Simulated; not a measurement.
# Eu2CN2O2: parallel and opposed starts, part 2 of 2

Does Eu2CN2O2 prefer parallel or opposed moments?

Plane-wave spin-polarised DFT; first run at PBEsol with U = 6 eV on Eu f; each input names its own settings.

So far. Step 2 (Order 1, typed as ferro ++): The run ends ferromagnetic, with moments up to 5.88 μB. Step 3 (Start 2: antiferro +−): The run ends antiferromagnetic, with moments up to 5.88 μB, 0.174 meV an atom below the first run in free energy.

## (4) Order 3, typed as antiferro q=(0,0,1/2) +−+−

Level of this step: PBEsol with U = 6 eV on Eu f; plane-wave spin-polarised DFT, collinear, default PAW files, self-consistent single point.

Wavevectors q are in fractions of the reciprocal vectors of the first cell as typed.

The cell is doubled to 14 atoms to hold this order.

File input.yaml:

```yaml
crystal:
  lattice:
    - [3.8620777145, 0.0, 0.0]
    - [-1.9310388572, 3.3446574121, 0.0]
    - [0.0, 0.0, 16.70811]
  atoms:
    - { symbol: Eu, position: [0.33333333, 0.66666667, 0.410377], spin: 7.0 }
    - { symbol: Eu, position: [0.33333333, 0.66666667, 0.910377], spin: -7.0 }
    - { symbol: Eu, position: [0.66666667, 0.33333333, 0.089623], spin: 7.0 }
    - { symbol: Eu, position: [0.66666667, 0.33333333, 0.589623], spin: -7.0 }
    - { symbol: C, position: [0.0, 0.0, 0.25] }
    - { symbol: C, position: [0.0, 0.0, 0.75] }
    - { symbol: "N", position: [0.0, 0.0, 0.1759545] }
    - { symbol: "N", position: [0.0, 0.0, 0.6759545] }
    - { symbol: "N", position: [0.0, 0.0, 0.3240455] }
    - { symbol: "N", position: [0.0, 0.0, 0.8240455] }
    - { symbol: O, position: [0.33333333, 0.66666667, 0.051705] }
    - { symbol: O, position: [0.33333333, 0.66666667, 0.551705] }
    - { symbol: O, position: [0.66666667, 0.33333333, 0.448295] }
    - { symbol: O, position: [0.66666667, 0.33333333, 0.948295] }
magnetization:
  spin_polarized: true
kpoints:
  mp_grid: { grid: [10, 10, 2] }
hamiltonian:
  xc: pbesol
  hubbard:
    sites: [{ species: Eu, l: f, u_eff: 6.0 }]
    projectors: ortho-atomic
scf:
  occupations: { method: fermi_dirac, width: 0.02 }
  lower_state_search: "off"
checkpoint:
  write: ground.run
  compress: false
  write_wavefunctions: false
  write_every: 100000
```

The run is started by

```bash
$ dft run input.yaml --threads 4 --pin off --max-ram 8192MiB --backend cpu --events-out ev --progress --plain --runs-dir out
```

Numbers of over 12 decimals in the logs are rounded to 6 here.

Log:

```text
[...]
Crystal: 14 atoms, lattice volume = 215.824 Å³
Basis set: ecut = 420 eV, 4231 PW (Γ)
Bands: 89, of which v1, the nominal top of the filled ones, is band 60 counted from 1 (59 counted from 0)
Symmetry: 12 space group operations
[...]
k-points: 28 of 200
[...]
Starting moments: Σ|m| = 28 μB on 4 of 14 sites
[...]
Free energy (F): -38919.722352 eV
[...]
Internal energy: -38919.722352 eV  (E = F + TS)
E sigma→0 (E₀):  -38919.722352 eV
Fermi energy:    8.422269 eV
[...]
Occupation matrices written to <dir>
[key lines of the parts left out:]
SCF converged after 22 iterations
Magnetization: 0.0000 μB (60.0000 up, 60.0000 down)
```

Elapsed: 20 s, on 4 threads of Arm Neoverse V2, shared host; peak memory 1.4 GiB; 76 s of CPU time.

Site moment by atom:

| atom | site moment (μB) |
| --- | --- |
| Eu1 | 5.88 |
| Eu2 | -5.88 |
| Eu3 | 5.88 |
| Eu4 | -5.88 |
| C5 | 0.00 |
| C6 | 0.00 |
| N7 | -0.01 |
| N8 | 0.01 |
| N9 | -0.01 |
| N10 | 0.01 |
| O11 | -0.03 |
| O12 | 0.03 |
| O13 | -0.03 |
| O14 | 0.03 |

The run ends antiferromagnetic, with moments up to 5.88 μB, 0.148 meV an atom below the first run in free energy.

## (5) Run 4 (antiferro q=(0,0,1/2) +−−+)

A self-consistent run from these starting moments shows which magnetic state they lead to.

The cell is doubled to 14 atoms to hold this order.

input.yaml: that of step 4 with these lines changed.

```diff
@@ -8,4 +8,4 @@
     - { symbol: Eu, position: [0.33333333, 0.66666667, 0.910377], spin: -7.0 }
-    - { symbol: Eu, position: [0.66666667, 0.33333333, 0.089623], spin: 7.0 }
-    - { symbol: Eu, position: [0.66666667, 0.33333333, 0.589623], spin: -7.0 }
+    - { symbol: Eu, position: [0.66666667, 0.33333333, 0.089623], spin: -7.0 }
+    - { symbol: Eu, position: [0.66666667, 0.33333333, 0.589623], spin: 7.0 }
     - { symbol: C, position: [0.0, 0.0, 0.25] }
```

Log:

```text
[...]
Crystal: 14 atoms, lattice volume = 215.824 Å³
Basis set: ecut = 420 eV, 4231 PW (Γ)
Bands: 89, of which v1, the nominal top of the filled ones, is band 60 counted from 1 (59 counted from 0)
Symmetry: 12 space group operations
[...]
k-points: 28 of 200
[...]
Starting moments: Σ|m| = 28 μB on 4 of 14 sites
[...]
Free energy (F): -38919.720751 eV
[...]
Internal energy: -38919.720751 eV  (E = F + TS)
E sigma→0 (E₀):  -38919.720751 eV
Fermi energy:    8.400115 eV
[...]
Occupation matrices written to <dir>
[key lines of the parts left out:]
SCF converged after 24 iterations
Magnetization: 0.0000 μB (60.0000 up, 60.0000 down)
```

Wall time 21 s (4 threads); peak memory 1.4 GiB.

The run ends antiferromagnetic, with moments up to 5.88 μB.

## (6) Start 5: antiferro q=(0,1/2,0) +−−+

A self-consistent run from these starting moments shows which magnetic state they lead to.

The cell is doubled to 14 atoms to hold this order.

This run holds the same structure in another cell (b 3.862 → 7.724 Å, c 16.708 → 8.354 Å).

input.yaml, the sections that differ from step 5:

```yaml
crystal:
  lattice:
    - [3.8620777145, 0.0, 0.0]
    - [-3.8620777144, 6.6893148242, 0.0]
    - [0.0, 0.0, 8.354055]
  atoms:
    - { symbol: Eu, position: [0.33333333, 0.333333335, 0.820754], spin: 7.0 }
    - { symbol: Eu, position: [0.33333333, 0.833333335, 0.820754], spin: -7.0 }
    - { symbol: Eu, position: [0.66666667, 0.166666665, 0.179246], spin: -7.0 }
    - { symbol: Eu, position: [0.66666667, 0.666666665, 0.179246], spin: 7.0 }
    - { symbol: C, position: [0.0, 0.0, 0.5] }
    - { symbol: C, position: [0.0, 0.5, 0.5] }
    - { symbol: "N", position: [0.0, 0.0, 0.351909] }
    - { symbol: "N", position: [0.0, 0.5, 0.351909] }
    - { symbol: "N", position: [0.0, 0.0, 0.648091] }
    - { symbol: "N", position: [0.0, 0.5, 0.648091] }
    - { symbol: O, position: [0.33333333, 0.333333335, 0.10341] }
    - { symbol: O, position: [0.33333333, 0.833333335, 0.10341] }
    - { symbol: O, position: [0.66666667, 0.166666665, 0.89659] }
    - { symbol: O, position: [0.66666667, 0.666666665, 0.89659] }
kpoints:
  mp_grid: { grid: [10, 5, 4] }
# magnetization, hamiltonian, scf, checkpoint: as in step 5
```

Log:

```text
[...]
Crystal: 14 atoms, lattice volume = 215.824 Å³
Basis set: ecut = 420 eV, 4205 PW (Γ)
Bands: 89, of which v1, the nominal top of the filled ones, is band 60 counted from 1 (59 counted from 0)
Symmetry: 4 space group operations
[...]
k-points: 66 of 200
[...]
Starting moments: Σ|m| = 28 μB on 4 of 14 sites
[...]
Free energy (F): -38919.720922 eV
[...]
Internal energy: -38919.720922 eV  (E = F + TS)
E sigma→0 (E₀):  -38919.720922 eV
Fermi energy:    8.402988 eV
[...]
Occupation matrices written to <dir>
[key lines of the parts left out:]
SCF converged after 30 iterations
Magnetization: 0.0000 μB (60.0000 up, 60.0000 down)
```

Run time: 81 s. Hardware: 4 threads; peak memory 2.3 GiB.

The run ends antiferromagnetic, with moments up to 5.88 μB.

## (7) Start 6: antiferro q=(0,1/2,1/2) +−+−

This order needs a doubled cell of 14 atoms.

This run holds the same structure in another cell (c 8.354 → 9.204 Å, α 90.0 → 65.2°, β 90.0 → 102.1°).

input.yaml, the sections that differ from step 6:

```yaml
crystal:
  lattice:
    - [3.8620777145, 0.0, 0.0]
    - [-3.8620777144, 6.6893148242, 0.0]
    - [-1.9310388572, 3.3446574121, 8.354055]
  atoms:
    - { symbol: Eu, position: [0.33333333, 0.922956335, 0.820754], spin: 7.0 }
    - { symbol: Eu, position: [0.33333333, 0.422956335, 0.820754], spin: -7.0 }
    - { symbol: Eu, position: [0.66666667, 0.077043665, 0.179246], spin: 7.0 }
    - { symbol: Eu, position: [0.66666667, 0.577043665, 0.179246], spin: -7.0 }
    - { symbol: C, position: [0.0, 0.75, 0.5] }
    - { symbol: C, position: [0.0, 0.25, 0.5] }
    - { symbol: "N", position: [0.0, 0.8240455, 0.351909] }
    - { symbol: "N", position: [0.0, 0.3240455, 0.351909] }
    - { symbol: "N", position: [0.0, 0.6759545, 0.648091] }
    - { symbol: "N", position: [0.0, 0.1759545, 0.648091] }
    - { symbol: O, position: [0.33333333, 0.281628335, 0.10341] }
    - { symbol: O, position: [0.33333333, 0.781628335, 0.10341] }
    - { symbol: O, position: [0.66666667, 0.718371665, 0.89659] }
    - { symbol: O, position: [0.66666667, 0.218371665, 0.89659] }
kpoints:
  mp_grid: { grid: [9, 9, 9] }
# magnetization, hamiltonian, scf, checkpoint: as in step 6
```

Log:

```text
[...]
Crystal: 14 atoms, lattice volume = 215.824 Å³
Basis set: ecut = 420 eV, 4223 PW (Γ)
Bands: 89, of which v1, the nominal top of the filled ones, is band 60 counted from 1 (59 counted from 0)
Symmetry: 4 space group operations
[...]
k-points: 205 of 729
[...]
Starting moments: Σ|m| = 28 μB on 4 of 14 sites
[...]
Free energy (F): -38919.721166 eV
[...]
Internal energy: -38919.721166 eV  (E = F + TS)
E sigma→0 (E₀):  -38919.721166 eV
Fermi energy:    8.402039 eV
[...]
Occupation matrices written to <dir>
[key lines of the parts left out:]
SCF converged after 28 iterations
Magnetization: 0.0000 μB (60.0000 up, 60.0000 down)
```

Run time: 3.8 min. Hardware: 4 threads; peak memory 5.5 GiB.

The run ends antiferromagnetic, with moments up to 5.88 μB, 0.0628 meV an atom below the first run in free energy.

## (8) Energies of the orders

Lowest of the starts tried; no proof of the ground state. Ranking, by row:

| typed order | final state | order kept | energy over the lowest (meV an atom) | energy (meV a magnetic atom) | largest moment (μB) | net moment (μB a cell) | atoms |
| --- | --- | --- | --- | --- | --- | --- | --- |
| antiferro +- | antiferromagnetic | yes | 0 | 0 | 5.883 | 0 | 7 |
| antiferro q=(0,0,1/2) +-+- | antiferromagnetic | yes | 0.027 | 0.093 | 5.883 | 0 | 14 |
| antiferro q=(0,1/2,1/2) +-+- | antiferromagnetic | yes | 0.111 | 0.389 | 5.883 | 0 | 14 |
| antiferro q=(0,1/2,0) +--+ | antiferromagnetic | yes | 0.129 | 0.45 | 5.883 | 0 | 14 |
| antiferro q=(0,0,1/2) +--+ | antiferromagnetic | yes | 0.141 | 0.493 | 5.883 | 0 | 14 |
| ferro ++ | ferromagnetic | yes | 0.174 | 0.609 | 5.882 | 12 | 7 |

## (9) Check by the couplings

Couplings from a run on the lowest state (constrained moments), for some of the shells:

| pair | distance (Å) | mean J (meV) | range within the shell (meV) |
| --- | --- | --- | --- |
| Eu–Eu | 3.73 | -0.0896 | 0 |
| Eu–Eu | 3.86 | 0.0558 | 0 |
| Eu–Eu | 5.37 | -0.0034 | 0 |
| Eu–Eu | 5.80 | -0.00667 | 0 |
| Eu–Eu | 6.62 | 0.00103 | 0 |
| Eu–Eu | 6.69 | -1.2e-4 | 0 |
| Eu–Eu | 6.97 | -0.0118 | 0 |
| Eu–Eu | 7.72 | 4.4e-4 | 0 |

With E = −Σ J e·e over ordered pairs, summed pair by pair out to 11.57 Å, the orders cost (meV a magnetic atom):

| typed order | self-consistent | from the couplings |
| --- | --- | --- |
| antiferro +- | 0.0 | 0.0 |
| antiferro q=(0,0,1/2) +-+- | 0.1 | 0.1 |
| antiferro q=(0,1/2,1/2) +-+- | 0.4 | 0.6 |
| antiferro q=(0,1/2,0) +--+ | 0.5 | 0.7 |
| antiferro q=(0,0,1/2) +--+ | 0.5 | 0.5 |
| ferro ++ | 0.6 | 0.7 |

## (10) What came out

- lowest state found: antiferromagnetic (typed antiferro +−)
- largest site moment in that state: 5.88 μB
- net moment a cell in that state: 0 μB
- next state: antiferromagnetic, 0.0929 meV a magnetic atom higher

What this shows: Of the runs that finished, the antiferromagnetic state from the start «antiferro +−» lies lowest, with moments up to 5.88 μB, 0.093 meV a magnetic atom below the next, another antiferromagnetic state. The two lowest states lie so close that the mesh, the functional or spin–orbit coupling could swap them. The moments on Eu change by no more than 1 % between the orders, so they keep their size. The couplings rank the orders otherwise than the self-consistent runs; why was not tested.

To bear in mind: The k meshes of the cells are not all equivalent, which blurs small differences. Only the starts of this study were tried, which is no proof of the ground state: further patterns and wavevectors are not in the ranking. The cell is a computed entry of a database, at its computed volume; whether it is the phase that this substance takes at low temperature was not checked, so the results belong to this structure alone. The program's own search for lower states was off in the run that this rests on. Open f shells have many stationary orbital fillings and no spin–orbit coupling acts here, so the state need not be the lowest and spin-only moments miss the orbital part.

[Logs and program files are shortened in this print: banners, set-up blocks, solver, clock and traceback lines can be left out without a mark of their own.]

[Logs are printed without paths, hosts, clocks, repeated set-up lines and the standing remarks that a program may print on its own settings, such as how far it seeks lower states.]

[Hosts, paths, dates, database ids (printed as entryN), source tags and the programs' standing remarks are cut or masked in the printed files.]

[Where a cell is said to come from a database of computed structures, the database is the Materials Project.]
